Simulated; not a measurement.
# MoS2 (P6_3/mmc): converging the high-frequency dielectric constant

What does it take to converge ε∞ of MoS2 (P6_3/mmc), and how much does the functional matter?

Main program and level: unnamed code; linear response on several functionals, plane waves, PAW.

Report form: the programs' logs are mostly left out.

The database entry behind the starting cell differs from later determinations by our own check (about 0.3 % long), so it need not match the best structure at ambient conditions.

In doubt: masses and optical values from hybrid runs of this build are listed as unsure (step 12), which bears on optical spectra.

## 1. Starting point

Symmetry: P6_3/mmc, No. 194, hexagonal system. The conventional cell has a = 3.169 Å, b = 3.169 Å, c = 12.324 Å, α = 90.00°, β = 90.00°, γ = 120.00°. Mo has 6 S at 2.41 Å nearest. Nearest to S lie 3 Mo at 2.41 Å. Farther neighbours and most contacts between anions are not listed.

Coordinates:

```cif
data_structure
_symmetry_space_group_name_H-M 'P6_3/mmc'
_symmetry_Int_Tables_number 194
_cell_length_a 3.1690
_cell_length_b 3.1690
_cell_length_c 12.3240
_cell_angle_alpha 90.000
_cell_angle_beta 90.000
_cell_angle_gamma 120.000
_cell_volume 107.18
loop_
_atom_site_label
_atom_site_type_symbol
_atom_site_symmetry_multiplicity
_atom_site_Wyckoff_symbol
_atom_site_fract_x
_atom_site_fract_y
_atom_site_fract_z
_atom_site_occupancy
Mo1 Mo 2 c 0.33333 0.66667 0.25000 1
S1 S 4 f 0.33333 0.66667 0.62300 1
```

The cell and positions come from the Crystallography Open Database and are kept as given unless a step says otherwise. The default PAW set here is soft_2. Its files were made with PBE.

## 2. Perturbation theory, PBE, 6×6×2

This step: dielectric response by perturbation theory, PBE, plane waves, PAW.

Input file input.yaml:

```yaml
crystal:
  lattice:
    - [3.169, 0.0, 0.0]
    - [-1.5845, 2.7444345046, 0.0]
    - [0.0, 0.0, 12.324]
  atoms:
    - { symbol: Mo, position: [0.3333333333, 0.6666666667, 0.25] }
    - { symbol: Mo, position: [0.6666666667, 0.3333333333, 0.75] }
    - { symbol: S, position: [0.3333333333, 0.6666666667, 0.623] }
    - { symbol: S, position: [0.6666666667, 0.3333333333, 0.123] }
    - { symbol: S, position: [0.3333333333, 0.6666666667, 0.877] }
    - { symbol: S, position: [0.6666666667, 0.3333333333, 0.377] }
kpoints:
  mp_grid: { grid: [6, 6, 2] }
hamiltonian:
  xc: pbe
scf:
  occupations: { method: fixed }
dielectric:
  field_mesh: kpoints
```

Command:

```bash
$ dft run input.yaml --threads 3 --pin off --max-ram 92160MiB --backend cuda --events-out ev --progress --plain --runs-dir out --devices 1 --max-vram 13GiB  # rebuilt from the run's record
```

Wall time 11 s (1 × NVIDIA H100 80GB HBM3 (shared by 6 runs) with 3 threads of AMD EPYC 7R13 (Zen 3), shared host); peak memory 1.2 GiB; 10 s of CPU time.

One over ε∞ averages 0.10, well under the quarter of exact exchange in PBE0, which by this rule of thumb may open the gap too far.

High-frequency dielectric tensor:

```
14.94  0.00  0.00
 0.00 14.94  0.00
 0.00  0.00  6.47
```

## 3. Perturbation theory, PBE, 12×12×2

Edit input.yaml of step 2 so:

```diff
@@ -13,3 +13,3 @@
 kpoints:
-  mp_grid: { grid: [6, 6, 2] }
+  mp_grid: { grid: [12, 12, 2] }
 hamiltonian:
```

It took 25 s on 1 × NVIDIA H100 80GB HBM3 (shared by 6 runs) with 3 threads; peak memory 1.8 GiB; 34 s of CPU time.

High-frequency dielectric tensor:

```
15.32  0.00  0.00
 0.00 15.32  0.00
 0.00  0.00  6.44
```

## 4. Perturbation theory, PBE, 12×12×4

Edit input.yaml of step 3 so:

```diff
@@ -13,3 +13,3 @@
 kpoints:
-  mp_grid: { grid: [12, 12, 2] }
+  mp_grid: { grid: [12, 12, 4] }
 hamiltonian:
```

It took 42 s on 1 × NVIDIA H100 80GB HBM3 (shared by 6 runs) with 3 threads; peak memory 2.6 GiB.

## 5. Perturbation theory, LDA, 9×9×2 (response on 200 points)

ε∞ sets how strongly the crystal screens. Perturbation theory gives it with local fields and without a sum over empty bands.

This step: dielectric response by perturbation theory, LDA, plane waves, PAW.

Edit input.yaml of step 4 so:

```diff
@@ -13,8 +13,7 @@
 kpoints:
-  mp_grid: { grid: [12, 12, 4] }
+  mp_grid: { grid: [9, 9, 2] }
 hamiltonian:
-  xc: pbe
+  xc: lda
 scf:
   occupations: { method: fixed }
-dielectric:
-  field_mesh: kpoints
+dielectric: {}
```

Elapsed: 37 s, on 1 × NVIDIA H100 80GB HBM3 (shared by 6 runs) with 3 threads; peak memory 1.7 GiB.

Numbers from this step:

- stated error of ε∞: 0.085

## 6. Perturbation theory, r2SCAN, 9×9×2 (response on 200 points)

This step: dielectric response by perturbation theory, r2SCAN, plane waves, PAW.

Edit input.yaml of step 5 so:

```diff
@@ -15,3 +15,3 @@
 hamiltonian:
-  xc: lda
+  xc: r2scan
 scf:
```

The job ended after 69 s (1 × NVIDIA H100 80GB HBM3 (shared by 6 runs) with 3 threads; peak memory 2.4 GiB).

This step gave:

```
stated error of ε∞ : 0.087
```

## 7. Perturbation theory, PBE, 9×9×2 (response on 200 points)

This step: dielectric response by perturbation theory, PBE, plane waves, PAW.

Edit input.yaml of step 6 so:

```diff
@@ -15,3 +15,3 @@
 hamiltonian:
-  xc: r2scan
+  xc: pbe
 scf:
```

It took 40 s on 1 × NVIDIA H100 80GB HBM3 (shared by 6 runs) with 3 threads; peak memory 1.7 GiB.

This step gave:

```
stated error of ε∞ : 0.086
```

## 8. Sum over states, PBE, 6×6×2

This step: independent-particle optics on PBE, plane waves, PAW.

Edit input.yaml of step 7 so:

```diff
@@ -13,3 +13,3 @@
 kpoints:
-  mp_grid: { grid: [9, 9, 2] }
+  mp_grid: { grid: [6, 6, 2] }
 hamiltonian:
@@ -18,2 +18,4 @@
   occupations: { method: fixed }
-dielectric: {}
+  n_extra_bands: 73
+output:
+  optics: { e_range: [0, 30], de: 0.1, sigma: 0.2 }
```

It took 27 s on 1 × NVIDIA H100 80GB HBM3 (shared by 6 runs) with 3 threads; peak memory 1.5 GiB.

Numbers from this step:

```
ε∞ without local fields (xx, yy, zz)                                   : 16.21, 16.21, 9.924
electrons in the f-sum (xx, yy, zz)                                    : 42.84, 42.84, 42.94
bands in the explicit sum (the static value is completed to all bands) : 99
```

The sum gives ε∞ = 16.21 and 9.92 without local fields.

The ε₂ has structure finer than the step of the table below, so its rows give means over 1 eV, whole bins alone (the curve runs from 0 to 30 eV). Peaks (eV: height): xx=yy 2.8: 28.8, 10.3: 5.95; zz 5.5: 22.8, 9.4: 9.33.

Independent particles, no local fields, Gaussian width 0.2 eV. Table of ε₂ by photon energy; means over each step:

```csv
photon energy (eV),xx=yy,zz
1,0.0417,0
2,9.96,0.876
3,23.5,5.11
4,15.3,6.39
5,12.3,18.0
6,8.04,12.2
7,4.92,5.60
8,2.68,5.77
9,2.75,8.68
10,5.08,7.22
11,5.21,4.19
12,3.66,3.56
13,2.79,2.10
14,2.42,2.39
15,1.73,1.61
16,1.15,0.917
17,0.829,0.591
18,0.563,0.420
19,0.397,0.362
20,0.274,0.253
21,0.233,0.200
22,0.196,0.207
23,0.183,0.160
24,0.197,0.143
25,0.157,0.186
26,0.139,0.170
27,0.139,0.140
28,0.147,0.146
29,0.128,0.130
```

## 9. Sum over states, PBE, 12×12×2

Edit input.yaml of step 8 so:

```diff
@@ -13,3 +13,3 @@
 kpoints:
-  mp_grid: { grid: [6, 6, 2] }
+  mp_grid: { grid: [12, 12, 2] }
 hamiltonian:
```

Wall time 36 s (1 × NVIDIA H100 80GB HBM3 (shared by 6 runs) with 3 threads); peak memory 1.9 GiB; 60 s of CPU time.

This step gave:

| Property | Result |
| --- | --- |
| ε∞ without local fields (xx, yy, zz) | 16.21, 16.21, 9.925 |
| electrons in the f-sum (xx, yy, zz) | 42.83, 42.83, 42.93 |
| bands in the explicit sum (the static value is completed to all bands) | 99 |

The sum gives ε∞ = 16.21 and 9.92 without local fields.

The ε₂ has structure finer than the step of the table below, so its rows give means over 1 eV, whole bins alone (the curve runs from 0 to 30 eV). Peaks (eV: height): xx=yy 2.8: 28.8, 10.3: 5.95; zz 5.5: 22.8, 9.4: 9.33.

Independent particles, no local fields, Gaussian width 0.2 eV. The ε₂ by photon energy; means over each step:

| photon energy (eV) | xx=yy | zz |
| --- | --- | --- |
| 1 | 0.0405 | 0 |
| 2 | 9.96 | 0.877 |
| 3 | 23.5 | 5.11 |
| 4 | 15.3 | 6.40 |
| 5 | 12.3 | 18.0 |
| 6 | 8.04 | 12.2 |
| 7 | 4.92 | 5.60 |
| 8 | 2.68 | 5.77 |
| 9 | 2.75 | 8.68 |
| 10 | 5.08 | 7.22 |
| 11 | 5.20 | 4.19 |
| 12 | 3.66 | 3.56 |
| 13 | 2.79 | 2.10 |
| 14 | 2.43 | 2.39 |
| 15 | 1.73 | 1.61 |
| 16 | 1.15 | 0.917 |
| 17 | 0.829 | 0.591 |
| 18 | 0.563 | 0.420 |
| 19 | 0.397 | 0.362 |
| 20 | 0.274 | 0.253 |
| 21 | 0.233 | 0.200 |
| 22 | 0.196 | 0.207 |
| 23 | 0.183 | 0.160 |
| 24 | 0.197 | 0.143 |
| 25 | 0.157 | 0.186 |
| 26 | 0.140 | 0.170 |
| 27 | 0.139 | 0.140 |
| 28 | 0.147 | 0.146 |
| 29 | 0.128 | 0.130 |

## 10. Sum over states, PBE, 12×12×4

Edit input.yaml of step 9 so:

```diff
@@ -13,3 +13,3 @@
 kpoints:
-  mp_grid: { grid: [12, 12, 2] }
+  mp_grid: { grid: [12, 12, 4] }
 hamiltonian:
```

Run time: 50 s. Hardware: 1 × NVIDIA H100 80GB HBM3 (shared by 6 runs) with 3 threads; peak memory 2.2 GiB; 85 s of CPU time.

This step gave:

```yaml
eps_infinity_without_local_fields_xx_yy_zz: 16.21, 16.21, 9.925
electrons_in_the_f_sum_xx_yy_zz: 42.83, 42.83, 42.93
bands_in_the_explicit_sum_the_static_value_is_completed_to_all_bands: 99
```

The sum gives ε∞ = 16.21 and 9.92 without local fields.

## 11. A faulty input

This step: dielectric response by perturbation theory, PBE, plane waves, PAW.

Edit input.yaml of step 10 so:

```diff
@@ -13,3 +13,3 @@
 kpoints:
-  mp_grid: { grid: [12, 12, 4] }
+  mp_grid: { grid: [1, 1, 1] }
 hamiltonian:
@@ -18,4 +18,3 @@
   occupations: { method: fixed }
-  n_extra_bands: 73
-output:
-  optics: { e_range: [0, 30], de: 0.1, sigma: 0.2 }
+dielectric:
+  field_mesh: kpoints
```

It took 4.7 s on 1 × NVIDIA H100 80GB HBM3 (shared by 6 runs) with 3 threads; peak memory 0.99 GiB; 4.2 s of CPU time.

The run ended normally, though the input holds a fault or crude settings.

The fault: perturbation theory at the zone centre alone. One point can't sample the zone of a small cell, so density and response are both far off.

## 12. Sum over states, HSE06, 6×6×2

The independent-particle spectrum shows where the oscillator strength lies, before excitons and local fields.

This step: independent-particle optics on HSE06, plane waves, PAW.

Edit input.yaml of step 11 so:

```diff
@@ -13,8 +13,9 @@
 kpoints:
-  mp_grid: { grid: [1, 1, 1] }
+  mp_grid: { grid: [6, 6, 2] }
 hamiltonian:
-  xc: pbe
+  xc: hse06
 scf:
   occupations: { method: fixed }
-dielectric:
-  field_mesh: kpoints
+  n_extra_bands: 39
+output:
+  optics: { e_range: [0, 30], de: 0.1, sigma: 0.2 }
```

Elapsed: 23 s, on 1 × NVIDIA H100 80GB HBM3 (shared by 6 runs) with 3 threads; peak memory 1.5 GiB; 31 s of CPU time.

Numbers from this step:

```yaml
eps_infinity_without_local_fields_xx_yy_zz: 12.96, 12.96, 8.034
electrons_in_the_f_sum_xx_yy_zz: 44.96, 44.96, 45.15
bands_in_the_explicit_sum_the_static_value_is_completed_to_all_bands: 65
```

The sum gives ε∞ = 12.96 and 8.03 without local fields.

## 13. The values together

Times are wall times on 1 × NVIDIA H100 80GB HBM3 (shared by 6 runs) with 3 threads of AMD EPYC 7R13 (Zen 3), shared host, good to a factor of about two.

```
                                                                           run  ε∞, low  middle   high   mean   time
                                               perturbation theory, PBE, 6×6×2     6.47   14.94  14.94  12.12   11 s
                                             perturbation theory, PBE, 12×12×2     6.44   15.32  15.32  12.36   25 s
                                             perturbation theory, PBE, 12×12×4     6.47   15.32  15.32  12.37   42 s
                      perturbation theory, LDA, 9×9×2 (response on 200 points)     6.76   15.43  15.43  12.54   37 s
                   perturbation theory, r2SCAN, 9×9×2 (response on 200 points)     6.11   14.86  14.86  11.94   69 s
                      perturbation theory, PBE, 9×9×2 (response on 200 points)     6.45   15.34  15.34  12.38   40 s
                                                   sum over states, PBE, 6×6×2     9.92   16.21  16.21  14.11   27 s
                                                 sum over states, PBE, 12×12×2     9.92   16.21  16.21  14.11   36 s
                                                 sum over states, PBE, 12×12×4     9.92   16.21  16.21  14.11   50 s
perturbation theory, PBE, 1×1×1 (perturbation theory at the zone centre alone)     4.17    4.17   5.21   4.52  4.7 s
                                                 sum over states, HSE06, 6×6×2     8.03   12.96  12.96  11.32   23 s
```

## 14. What came out

| Quantity | Value |
| --- | --- |
| perturbation theory, PBE, 12×12×4 | 6.47, 15.32, 15.32 |
| sum over states, PBE, 12×12×4 | 9.92, 16.21, 16.21 |
| perturbation theory, LDA, 9×9×2 (response on 200 points) | 6.76, 15.43, 15.43 |
| perturbation theory, r2SCAN, 9×9×2 (response on 200 points) | 6.11, 14.86, 14.86 |
| perturbation theory, PBE, 9×9×2 (response on 200 points) | 6.45, 15.34, 15.34 |
| sum over states, HSE06, 6×6×2 | 8.03, 12.96, 12.96 |

**Reading.** By perturbation theory the mean goes from 12.12 on 6×6×2 to 12.37 on 12×12×4; the last step moves it by 0.1 %. By sum over states the mean goes from 14.11 on 6×6×2 to 14.11 on 12×12×4; the last step moves it by 0.0 %. The program integrates within each cell of the mesh, so this is no plain sum over the typed points. On 9×9×2 the functionals give 12.54 (LDA), 11.94 (r2SCAN) and 12.38 (PBE). The sum over HSE06 states gives 11.32; its wider gap lowers the response. Faulty inputs that left ε∞ within 3 % of the sound run are not shown: four empty bands in the optics, optics on a mesh far too coarse and cutoff far too low. Perturbation theory holds local fields and the xc kernel, the sum over states neither; ions are clamped in both.

[Paths, hosts, dates, memory and timing lines, banners, echoed tables and standing remarks are left out of the program output.]

[Logs are printed without paths, hosts, clocks, repeated set-up lines and the standing remarks that a program may print on its own settings, such as how far it seeks lower states.]

[Runs of the session that timed out or met a known fault of the program may be left out.]

[Cells called generated may have been cut or substituted from an entry of the Crystallography Open Database or the Materials Project.]

[Hosts, paths, dates, database ids (printed as entryN), source tags and the programs' standing remarks are cut or masked in the printed files.]
